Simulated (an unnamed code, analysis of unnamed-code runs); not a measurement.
## V_Al (0) in a 54-atom cell of AlN (F-43m)

Aim: the structure, spin and electronic states of V_Al in AlN (F-43m) with charge 0. The model is a cell of 54 host atoms with 1 Al taken out.

Main program and level: unnamed code; plane-wave PAW DFT, PBE; relaxation and single points of a defect supercell.

**1. Starting point**

The cell holds 53 atoms: 26 Al and 27 N. Cell: a = 9.339 Å, b = 9.339 Å, c = 9.339 Å, α = 60.0°, β = 60.0°, γ = 60.0°. It derives from AlN (space group F-43m). Nearest the centre at fractional (0.333, 0.667, 0.667): N30 at 1.91 Å, N18 at 1.91 Å, N35 at 1.91 Å, N34 at 1.91 Å, Al29 at 3.11 Å, Al25 at 3.11 Å, Al17 at 3.11 Å, Al21 at 3.11 Å.

Coordinates:

```xyz
53
Lattice="0.0000 6.6037 6.6037 6.6037 0.0000 6.6037 6.6037 6.6037 0.0000" Properties=species:S:1:pos:R:3 pbc="T T T"
Al    0.0000    0.0000    0.0000
N     1.1006    1.1006    1.1006
Al    2.2012    2.2012    0.0000
N     3.3019    3.3019    1.1006
Al    4.4025    4.4025    0.0000
N     5.5031    5.5031    1.1006
Al    2.2012    0.0000    2.2012
N     3.3019    1.1006    3.3019
Al    4.4025    2.2012    2.2012
N     5.5031    3.3019    3.3019
Al    6.6037    4.4025    2.2012
N     7.7044    5.5031    3.3019
Al    4.4025    0.0000    4.4025
N     5.5031    1.1006    5.5031
Al    6.6037    2.2012    4.4025
N     7.7044    3.3019    5.5031
Al    8.8050    4.4025    4.4025
N     9.9056    5.5031    5.5031
Al    0.0000    2.2012    2.2012
N     1.1006    3.3019    3.3019
Al    2.2012    4.4025    2.2012
N     3.3019    5.5031    3.3019
Al    4.4025    6.6037    2.2012
N     5.5031    7.7044    3.3019
Al    2.2012    2.2012    4.4025
N     3.3019    3.3019    5.5031
Al    4.4025    4.4025    4.4025
N     5.5031    5.5031    5.5031
Al    6.6037    6.6037    4.4025
N     7.7044    7.7044    5.5031
Al    4.4025    2.2012    6.6037
N     5.5031    3.3019    7.7044
Al    6.6037    4.4025    6.6037
N     7.7044    5.5031    7.7044
N     9.9056    7.7044    7.7044
Al    0.0000    4.4025    4.4025
N     1.1006    5.5031    5.5031
Al    2.2012    6.6037    4.4025
N     3.3019    7.7044    5.5031
Al    4.4025    8.8050    4.4025
N     5.5031    9.9056    5.5031
Al    2.2012    4.4025    6.6037
N     3.3019    5.5031    7.7044
Al    4.4025    6.6037    6.6037
N     5.5031    7.7044    7.7044
Al    6.6037    8.8050    6.6037
N     7.7044    9.9056    7.7044
Al    4.4025    4.4025    8.8050
N     5.5031    5.5031    9.9056
Al    6.6037    6.6037    8.8050
N     7.7044    7.7044    9.9056
Al    8.8050    8.8050    8.8050
N     9.9056    9.9056    9.9056
```

Known beforehand: the electronic dielectric constant, 4.64, and the static one, 8.51, computed on the host (DFPT, PBEsol, on the r2SCAN cell), and a cell off the functional's own equilibrium shifts the ionic part.

The cell's shortest repeat is 9.3 Å.

The total moment is held at 3 μB.

**2. Relaxation, PBE**

Random displacements of about 0.05 Å break the site symmetry at the start, so that the relaxation can reach a distorted minimum if there is one. Forces are taken at the zone centre alone. The moment is locked at 3 μB to get this spin state; other moments, where tried, are runs of their own.

Contents of q0_M3.relax_smeared/input.yaml:

```yaml
crystal:
  lattice:
    - [0.0, 6.60374937, 6.60374937]
    - [6.60374937, 0.0, 6.60374937]
    - [6.60374937, 6.60374937, 0.0]
  atoms:
    - { symbol: Al, position: [0.0, 0.0, 0.0] }
    - { symbol: "N", position: [0.08333333, 0.08333333, 0.08333333] }
    - { symbol: Al, position: [0.0, 0.0, 0.33333333] }
    - { symbol: "N", position: [0.08333333, 0.08333333, 0.41666667] }
    - { symbol: Al, position: [0.0, 0.0, 0.66666667] }
    - { symbol: "N", position: [0.08333333, 0.08333333, 0.75] }
    - { symbol: Al, position: [0.0, 0.33333333, 0.0] }
    - { symbol: "N", position: [0.08333333, 0.41666667, 0.08333333] }
    - { symbol: Al, position: [0.0, 0.33333333, 0.33333333] }
    - { symbol: "N", position: [0.08333333, 0.41666667, 0.41666667] }
    - { symbol: Al, position: [0.0, 0.33333333, 0.66666667] }
    - { symbol: "N", position: [0.08333333, 0.41666667, 0.75] }
    - { symbol: Al, position: [0.0, 0.66666667, 0.0] }
    - { symbol: "N", position: [0.08333333, 0.75, 0.08333333] }
    - { symbol: Al, position: [0.0, 0.66666667, 0.33333333] }
    - { symbol: "N", position: [0.08333333, 0.75, 0.41666667] }
    - { symbol: Al, position: [0.0, 0.66666667, 0.66666667] }
    - { symbol: "N", position: [0.08333333, 0.75, 0.75] }
    - { symbol: Al, position: [0.33333333, 0.0, 0.0] }
    - { symbol: "N", position: [0.41666667, 0.08333333, 0.08333333] }
    - { symbol: Al, position: [0.33333333, 0.0, 0.33333333] }
    - { symbol: "N", position: [0.41666667, 0.08333333, 0.41666667] }
    - { symbol: Al, position: [0.33333333, 0.0, 0.66666667] }
    - { symbol: "N", position: [0.41666667, 0.08333333, 0.75] }
    - { symbol: Al, position: [0.33333333, 0.33333333, 0.0] }
    - { symbol: "N", position: [0.41666667, 0.41666667, 0.08333333] }
    - { symbol: Al, position: [0.33333333, 0.33333333, 0.33333333] }
    - { symbol: "N", position: [0.41666667, 0.41666667, 0.41666667] }
    - { symbol: Al, position: [0.33333333, 0.33333333, 0.66666667] }
    - { symbol: "N", position: [0.41666667, 0.41666667, 0.75] }
    - { symbol: Al, position: [0.33333333, 0.66666667, 0.0] }
    - { symbol: "N", position: [0.41666667, 0.75, 0.08333333] }
    - { symbol: Al, position: [0.33333333, 0.66666667, 0.33333333] }
    - { symbol: "N", position: [0.41666667, 0.75, 0.41666667] }
    - { symbol: "N", position: [0.41666667, 0.75, 0.75] }
    - { symbol: Al, position: [0.66666667, 0.0, 0.0] }
    - { symbol: "N", position: [0.75, 0.08333333, 0.08333333] }
    - { symbol: Al, position: [0.66666667, 0.0, 0.33333333] }
    - { symbol: "N", position: [0.75, 0.08333333, 0.41666667] }
    - { symbol: Al, position: [0.66666667, 0.0, 0.66666667] }
    - { symbol: "N", position: [0.75, 0.08333333, 0.75] }
    - { symbol: Al, position: [0.66666667, 0.33333333, 0.0] }
    - { symbol: "N", position: [0.75, 0.41666667, 0.08333333] }
    - { symbol: Al, position: [0.66666667, 0.33333333, 0.33333333] }
    - { symbol: "N", position: [0.75, 0.41666667, 0.41666667] }
    - { symbol: Al, position: [0.66666667, 0.33333333, 0.66666667] }
    - { symbol: "N", position: [0.75, 0.41666667, 0.75] }
    - { symbol: Al, position: [0.66666667, 0.66666667, 0.0] }
    - { symbol: "N", position: [0.75, 0.75, 0.08333333] }
    - { symbol: Al, position: [0.66666667, 0.66666667, 0.33333333] }
    - { symbol: "N", position: [0.75, 0.75, 0.41666667] }
    - { symbol: Al, position: [0.66666667, 0.66666667, 0.66666667] }
    - { symbol: "N", position: [0.75, 0.75, 0.75] }
  host:
    repeats: [3, 3, 3]
    atoms:
      - { symbol: Al, position: [0.0, 0.0, 0.0] }
      - { symbol: "N", position: [0.25, 0.25, 0.25] }
basis:
  ecutwfc: 420
  xc_grid: 2
hamiltonian:
  xc: pbe
  pseudopotentials: { kind: paw, paw: { folder: soft_1 } }
kpoints:
  mp_grid: { grid: [1, 1, 1] }
magnetization:
  spin_polarized: true
  initial_magnetization: 3
  spin_locking: { lock_magnetization: hard }
scf:
  occupations: { method: fermi_dirac, width: 0.01 }
  max_iter: 80
output:
  forces: true
  charged_corrections:
    epsilon: 4.64
    static_epsilon: 8.51
    defect_position: [0.333333, 0.666667, 0.666667]
relax:
  f_tol: 0.01
  max_steps: 80
  random_displacement: { amplitude: 0.05, seed: 6629 }
checkpoint:
  write: "../q0_M3.relax_smeared.run"
  compress: false
  write_wavefunctions: true
  write_every: 100000
```

Command:

```sh
$ dft run input.yaml --threads 4 --pin off --max-ram 7536MiB --backend cpu --events-out ev --progress --plain --runs-dir out
```

Numbers of over 12 decimals in the logs are rounded to 6 here.

Output:

```text
[... repeated set-up lines and file paths are left out, and long positions are rounded to six places ...]
Engine: dft, aarch64-unknown-linux-gnu
Pseudopotentials: kind: paw
Pseudopotential: Al, paw, valence charge 3, recommended cutoff 420 eV (normal), soft_1/Al.paw
Pseudopotential: N, paw, valence charge 5, recommended cutoff 420 eV (normal), soft_1/N.paw
Functional definition: PBE
  parameter kappa = 0.804
  parameter beta = 0.066725
  exchange = pbe_x(kappa = kappa, mu = beta*pi^2/3)
  correlation = pbe_c(beta = beta)
Crystal: 53 atoms, lattice volume = 575.972 Å³
Basis set: ecut = 420 eV, 11191 PW (Γ), exchange–correlation on 128×128×128 points (8 copies of the dense FFT grid, shifted against one another)
Bands: 161, of which v1, the nominal top of the filled ones, is band 107 counted from 1 (106 counted from 0)
Symmetry: 1 space group operations
k-points: 1
Non-local potential: Al, projectors of the file, l = 0: 2, l = 1: 2, l = 2: 1
Non-local potential: N, projectors of the file, l = 0: 2, l = 1: 2, l = 2: 1
PAW form: soft (Blöchl's): semilocal exchange-correlation on the pseudo side does not see the compensation charge
PAW one-centre angular grid: Al, 110 points (default); XC on 64 Gauss nodes
PAW one-centre angular grid: N, 110 points (default); XC on 64 Gauss nodes
Initial density: superposition of atomic densities (chi_scale 0.1, normalization cell, long waves kept (reshape's long-wave potential 0.14 eV rms))
Starting moments: Σ|m| = 3 μB on 53 of 53 sites
Initial wavefunctions: pseudopotential atomic-orbital guess
Functional: x = pbe(κ = 0.804, μ = 0.219515), c = pbe(β = 0.066725)
SCF iter   1: F=—  HF=-24438.334575 eV  |F-HF|=—  |Δ(HF+E_count)|=         —  Δρ=7.13e-2 (↑6.88e-2 ↓7.13e-2)  dr2=1.30e2  dr2_m=1.54e0  M=3.000 μB ∫|m|=3.048 μB  β_m=0.30  ethr=3.10e-3  ⟨swp⟩=6.0  Hψ=1426  notcnv=0  defer=52
preconditioner: auto → Resta (q_TF=auto, 2.311 Å⁻¹)  ε∞=3.7  [insulator: Δε(μ)=1.373 eV  Ē_g=13.711 eV  σ=0.010 eV  W_gap=1.00  n_scr=112 (ndim 8)  ℏωp=22.6 eV  f_vac=0.000  D(μ)=0.00/eV (n_scr^D=0)  ε∞_Penn≈3.7]
spin=Collinear: Resta preconditioning applied to the charge; magnetization (m = ρ↑ − ρ↓) channel mixes plain (no charge-response kernel on spin).
SCF iter   2: F=—  HF=-24409.031883 eV  |F-HF|=—  |Δ(HF+E_count)|=    2.93e1  Δρ=3.60e-2 (↑3.43e-2 ↓3.60e-2)  dr2=3.13e1  dr2_m=7.35e-1  M=3.000 μB ∫|m|=3.037 μB  β_m=0.43  ethr=3.10e-3  ⟨swp⟩=2.5  Hψ=602  notcnv=0  defer=98
SCF iter   3: F=—  HF=-24401.084263 eV  |F-HF|=—  |Δ(HF+E_count)|=    7.95e0  Δρ=1.51e-2 (↑1.43e-2 ↓1.51e-2)  dr2=2.61e0  dr2_m=1.24e-1  M=3.000 μB ∫|m|=3.109 μB  β_m=0.69  ethr=3.10e-3  ⟨swp⟩=2.5  Hψ=521  notcnv=0  defer=98
SCF iter   4: F=—  HF=-24400.959106 eV  |F-HF|=—  |Δ(HF+E_count)|=   1.25e-1  Δρ=2.72e-3 (↑2.72e-3 ↓2.71e-3)  dr2=1.60e-1  dr2_m=2.87e-3  M=3.000 μB ∫|m|=3.234 μB  β_m=0.61  ethr=1.22e-3  ⟨swp⟩=2.0  Hψ=385  notcnv=0  defer=98
SCF iter   5: F=—  HF=-24400.948760 eV  |F-HF|=—  |Δ(HF+E_count)|=   1.03e-2  Δρ=9.33e-4 (↑8.61e-4 ↓9.33e-4)  dr2=1.57e-2  dr2_m=3.38e-4  M=3.000 μB ∫|m|=3.251 μB  β_m=0.69  ethr=7.49e-5  ⟨swp⟩=2.5  Hψ=483  notcnv=0  defer=98
SCF iter   6: F=—  HF=-24400.955495 eV  |F-HF|=—  |Δ(HF+E_count)|=   6.74e-3  Δρ=3.98e-4 (↑3.42e-4 ↓3.98e-4)  dr2=2.86e-3  dr2_m=5.00e-5  M=3.000 μB ∫|m|=3.260 μB  β_m=0.78  ethr=7.39e-6  ⟨swp⟩=2.0  Hψ=411  notcnv=0  defer=98
SCF iter   7: F=—  HF=-24400.956832 eV  |F-HF|=—  |Δ(HF+E_count)|=   1.34e-3  Δρ=2.58e-4 (↑2.08e-4 ↓2.58e-4)  dr2=1.36e-3  dr2_m=1.82e-5  M=3.000 μB ∫|m|=3.263 μB  β_m=0.66  ethr=1.34e-6  ⟨swp⟩=2.0  Hψ=433  notcnv=0  defer=98
SCF iter   8: F=—  HF=-24400.957182 eV  |F-HF|=—  |Δ(HF+E_count)|=   3.50e-4  Δρ=4.07e-5 (↑4.07e-5 ↓4.03e-5)  dr2=3.01e-5  dr2_m=1.62e-6  M=3.000 μB ∫|m|=3.264 μB  β_m=0.82  ethr=6.38e-7  ⟨swp⟩=2.0  Hψ=455  notcnv=0  defer=98
SCF iter   9: F=—  HF=-24400.957199 eV  |F-HF|=—  |Δ(HF+E_count)|=   1.67e-5  Δρ=3.16e-5 (↑2.51e-5 ↓3.16e-5)  dr2=2.07e-5  dr2_m=2.97e-7  M=3.000 μB ∫|m|=3.264 μB  β_m=0.66  ethr=1.41e-8  ⟨swp⟩=2.0  Hψ=437  notcnv=0  defer=98
SCF iter  10: F=-24400.957196 eV  HF=-24400.957195 eV  |F-HF|=1.92e-7  |Δ(HF+E_count)|=   3.38e-6  Δρ=6.11e-6 (↑5.17e-6 ↓6.11e-6)  dr2=4.77e-7  dr2_m=3.76e-8  M=3.000 μB ∫|m|=3.264 μB  ethr=1.17e-9  ⟨swp⟩=2.0  Hψ=941  notcnv=0
SCF 1 converged in 10 iterations: F = -24400.957196 eV  dr2 = 4.77e-7
  greatest PAW one-centre occupation: 0.810 electrons in one spin orbital (limit 2), on the N atom at site 29 (counted from 0), in its partial waves of l = 0
relax step   1: F+E_penalty+E_count = -24400.95719555 eV  Δ(F+E_penalty+E_count) = +0.000e0 eV  max|allowed force component| = 1.823e0 eV/Å  Δτ_max = 0.0000 Å  (10 SCF iters, dr2 threshold 2.50e-6 eV, accepted)
[... the SCF cycles and remarks between the steps are left out from here to the last step ...]
relax step   2: F+E_penalty+E_count = -24402.71738311 eV  Δ(F+E_penalty+E_count) = -1.760e0 eV  max|allowed force component| = 1.007e0 eV/Å  Δτ_max = 0.1967 Å  (7 SCF iters, dr2 threshold 1.00e-4 eV, accepted)
relax step   3: F+E_penalty+E_count = -24403.27716347 eV  Δ(F+E_penalty+E_count) = -5.598e-1 eV  max|allowed force component| = 3.903e-2 eV/Å  Δτ_max = 0.0933 Å  (6 SCF iters, dr2 threshold 6.34e-5 eV, accepted)
relax step   4: F+E_penalty+E_count = -24403.27716889 eV  Δ(F+E_penalty+E_count) = -5.420e-6 eV  max|allowed force component| = 3.949e-2 eV/Å  Δτ_max = 0.0000 Å  (4 SCF iters, accepted)
SCF iter   1: F=—  HF=-24403.277400 eV  |F-HF|=—  |Δ(HF+E_count)|=         —  Δρ=4.19e-4 (↑2.24e-4 ↓4.19e-4)  dr2=9.91e-4  dr2_m=3.00e-4  M=3.000 μB ∫|m|=3.251 μB  β_m=0.30  ethr=6.69e-6  ⟨swp⟩=6.5  Hψ=947  notcnv=0  defer=98
SCF iter   2: F=—  HF=-24403.277485 eV  |F-HF|=—  |Δ(HF+E_count)|=   8.49e-5  Δρ=2.82e-4 (↑1.53e-4 ↓2.82e-4)  dr2=3.70e-4  dr2_m=1.53e-4  M=3.000 μB ∫|m|=3.251 μB  β_m=0.55  ethr=4.65e-7  ⟨swp⟩=1.5  Hψ=454  notcnv=0  defer=98
SCF iter   3: F=—  HF=-24403.277658 eV  |F-HF|=—  |Δ(HF+E_count)|=   1.73e-4  Δρ=7.05e-5 (↑4.00e-5 ↓7.05e-5)  dr2=3.73e-5  dr2_m=8.81e-6  M=3.000 μB ∫|m|=3.251 μB  β_m=0.55  ethr=1.74e-7  ⟨swp⟩=2.0  Hψ=432  notcnv=0  defer=98
SCF iter   4: F=—  HF=-24403.278166 eV  |F-HF|=—  |Δ(HF+E_count)|=   5.08e-4  Δρ=2.34e-5 (↑1.37e-5 ↓2.34e-5)  dr2=3.27e-6  dr2_m=8.29e-7  M=3.000 μB ∫|m|=3.251 μB  β_m=0.72  ethr=1.75e-8  ⟨swp⟩=2.0  Hψ=421  notcnv=0  defer=98
SCF iter   5: F=—  HF=-24403.278168 eV  |F-HF|=—  |Δ(HF+E_count)|=   1.57e-6  Δρ=7.47e-6 (↑6.92e-6 ↓7.47e-6)  dr2=1.13e-6  dr2_m=3.44e-8  M=3.000 μB ∫|m|=3.251 μB  β_m=0.62  ethr=1.53e-9  ⟨swp⟩=2.0  Hψ=429  notcnv=0  defer=98
iter 6 did not close the SCF: its close was put off for a magnetic moment that had not settled (scf_convergence_deferred on its scf_iter line)
SCF iter   6: F=-24403.278168 eV  HF=-24403.278168 eV  |F-HF|=1.70e-8  |Δ(HF+E_count)|=   1.73e-7  Δρ=1.89e-6 (↑1.75e-6 ↓1.89e-6)  dr2=2.79e-8  dr2_m=1.04e-8  M=3.000 μB ∫|m|=3.251 μB  β_m=0.81  ethr=4.69e-11  ⟨swp⟩=2.5  Hψ=945  notcnv=0
SCF iter   7: F=-24403.278168 eV  HF=-24403.278168 eV  |F-HF|=4.01e-9  |Δ(HF+E_count)|=   2.52e-8  Δρ=6.54e-7 (↑6.54e-7 ↓6.01e-7)  dr2=7.40e-9  dr2_m=3.21e-10  M=3.000 μB ∫|m|=3.251 μB  ethr=1.31e-11  ⟨swp⟩=1.0  Hψ=759  notcnv=0
SCF 5 converged in 7 iterations: F = -24403.278168 eV  dr2 = 7.40e-9
relax step   5: F+E_penalty+E_count = -24403.27816756 eV  Δ(F+E_penalty+E_count) = -9.987e-4 eV  max|allowed force component| = 4.403e-3 eV/Å  Δτ_max = 0.0078 Å  (7 SCF iters, accepted)
NSCF: frozen V_eff on 1 k-points
the band table was solved once a step of the walk had ended and its energy, with any forces and stress, was formed, with the checks that follow a solve (1760 applications of the Hamiltonian). They found nothing against the state; [...]
SCF converged after 7 iterations
Stability checked in part: among states of this total moment the steps that led to this state did not find it unstable. No probe was made; neither looks for a lower state of another moment (fixed_total_moment; see scf.lower_state_search)
Magnetization: 3.0000 μB (108.0000 up, 105.0000 down)
Absolute magnetization: 3.2561 μB (∫|ρ↑−ρ↓|, with the PAW one-centre terms)
Spin contamination: 0.0171 ħ² per cell (⟨S²⟩ above its minimum at these occupations)
Per-site moments (μB) at R_I (Å): [(4.4129049197043904e-5, 0.786772), (-0.000447353, 0.786233), (4.417422423330648e-5, 0.786786), [... 50 left out ...]
Free energy (F): -24403.278168 eV
Harris-Foulkes:  -24403.278168 eV  (|F-HF|=4.01e-9)
Internal energy: -24403.278168 eV  (E = F + TS)
E sigma→0 (E₀):  -24403.278168 eV
Fermi energy:    7.243935 (↑ 8.563193, ↓ 7.137113) eV
--- Per-component energies (eV) ---
  E_band       = 310.021897
  E_kinetic    = 4192.638777
  E_local      = -5944.201420  (includes V_loc(G=0)·N_el)
  E_nonlocal   = 1190.416723
  E_hartree    = 2180.481416
  E_xc         = -2625.353044
  E_vxc        = -2844.152606  (∫ρ·V_xc dr)
  E_paw        = -15671.668227  (= ΣΔE_a)
  E_vpaw       = -645.665988  (= ΣTr[D̂ρ^β])
  E_aug_tail   = 0.023087  (compensation charges beyond the density's cutoff)
  E_ewald      = -7725.615479
  E_smearing   = -0.000000  (= −TS)
  E_closure    = -0.000000  (closes the sum)
  Σ components = -24403.278168   (vs F -24403.278168, Δ=0.00e0)
--- Forces (eV/Å), atoms counted from 1 ---
  atom   1  Al    -0.00007122    -0.00003808     0.00023603
  atom   2  N      0.00095343    -0.00053456    -0.00008820
  [... 10 atoms left out ...]
  atom  13  Al    -0.00005497     0.00202001     0.00108759
  [... 4 atoms left out ...]
  atom  18  N      0.00040135     0.00001916    -0.00234990
  [... 4 atoms left out ...]
  atom  23  Al    -0.00079123     0.00178060    -0.00169129
  [... 1 atom left out ...]
  atom  25  Al     0.00174257     0.00094449    -0.00007164
  [... 4 atoms left out ...]
  atom  30  N     -0.00126003    -0.00013145    -0.00136055
  atom  31  Al     0.00049323     0.00032958     0.00440274
  [... 2 atoms left out ...]
  atom  34  N     -0.00103290     0.00083499     0.00071781
  atom  35  N      0.00030810    -0.00029092     0.00075533
  [... 10 atoms left out ...]
  atom  46  Al    -0.00118444     0.00181039     0.00111117
  [... 5 atoms left out ...]
  atom  52  Al     0.00204127     0.00034076     0.00023383
  [... 1 atom left out ...]
  max |Σ_I F_I| component: 3.26e-5 eV/Å
--- Band table (eV) ---
  k-point 0 ↑: bands = ["-8.4178", "-7.1699", "-7.1699", "-7.1698", [... 153 left out ...] "16.9189", "16.9190", "16.9191", "17.9092"]
  k-point 0 ↓: bands = ["-8.3415", "-7.0716", "-7.0630", "-7.0629", [... 153 left out ...] "16.9598", "16.9598", "16.9599", "17.9071"]
--- Relaxed structure (5 steps of the walk, 5 accepted, 0 SCFs on fresh bases) ---
  F+E_penalty+E_count = -24403.27816756 eV   max|allowed force component| = 4.403e-3 eV/Å
  atoms:
    - { symbol: Al, position: [0.000223, -7.63883840271849e-6, -0.000324] }
    - { symbol: N, position: [0.083380, 0.083478, 0.083168] }
    [... 10 atoms left out ...]
    - { symbol: Al, position: [0.000574, 0.665133, 0.002659] }
    [... 4 atoms left out ...]
    - { symbol: N, position: [0.050890, 0.760994, 0.760645] }
    [... 4 atoms left out ...]
    - { symbol: Al, position: [0.331724, 0.002996, 0.664792] }
    [... 1 atom left out ...]
    - { symbol: Al, position: [0.331715, 0.334004, 0.002655] }
    [... 4 atoms left out ...]
    - { symbol: N, position: [0.427565, 0.384323, 0.760655] }
    - { symbol: Al, position: [0.331697, 0.665091, 0.002678] }
    [... 2 atoms left out ...]
    - { symbol: N, position: [0.427535, 0.760994, 0.383970] }
    - { symbol: N, position: [0.427582, 0.760976, 0.760673] }
    [... 10 atoms left out ...]
    - { symbol: Al, position: [0.669560, 0.334019, 0.664805] }
    [... 5 atoms left out ...]
    - { symbol: Al, position: [0.669588, 0.665109, 0.664794] }
    [... 1 atom left out ...]
```

Elapsed: 20 s, on 4 threads of Arm Neoverse V2, shared host; peak memory 0.87 GiB.

The steps of the relaxation:

| step | energy less that of the first step (eV) | largest force component (eV/Å) |
| --- | --- | --- |
| 1 | 0.0000 | 1.8226 |
| 2 | -1.7602 | 1.0070 |
| 3 | -2.3200 | 0.0390 |
| 4 | -2.3200 | 0.0395 |
| 5 | -2.3210 | 0.0044 |

The atoms that moved most (Å, from the sites as typed, ahead of the random displacement):

| atom | dx | dy | dz | length |
| --- | --- | --- | --- | --- |
| N35 | 0.143 | 0.143 | 0.143 | 0.248 |
| N34 | -0.143 | -0.143 | 0.143 | 0.248 |
| N18 | 0.143 | -0.143 | -0.143 | 0.248 |
| N30 | -0.143 | 0.143 | -0.143 | 0.248 |
| Al31 | 0.008 | 0.008 | -0.023 | 0.025 |
| Al33 | -0.008 | -0.008 | -0.022 | 0.025 |
| Al52 | -0.022 | 0.008 | 0.008 | 0.025 |
| Al23 | 0.008 | -0.022 | 0.008 | 0.025 |

The largest force component ends at 0.0044 eV/Å, within the tolerance of 0.01 eV/Å. The energy fell by 2.32 eV, counted from the randomly displaced start.

Neighbours of the ideal centre at the end:

| atom | distance (Å) |
| --- | --- |
| N30 | 2.153 |
| N18 | 2.154 |
| N35 | 2.155 |
| N34 | 2.156 |
| Al25 | 3.122 |
| Al13 | 3.123 |
| Al29 | 3.123 |
| Al31 | 3.123 |
| Al17 | 3.123 |
| Al46 | 3.123 |
| Al5 | 3.124 |
| Al52 | 3.124 |
| Al33 | 3.125 |
| Al50 | 3.125 |
| Al23 | 3.125 |
| Al21 | 3.126 |

(Part 1 of 2 ends here.)

[Logs are printed without paths, hosts, clocks, repeated set-up lines and the standing remarks that a program may print on its own settings, such as how far it seeks lower states.]

[Hosts, paths, dates, database ids (printed as entryN), source tags and the programs' standing remarks are cut or masked in the printed files.]

[A defect's name tells the site on which it was built; relaxed atoms can leave that site.]

[For some hosts the program warned that the k-mesh of the response run may be too coarse for force constants and the static dielectric constant; such warnings are not shown here.]
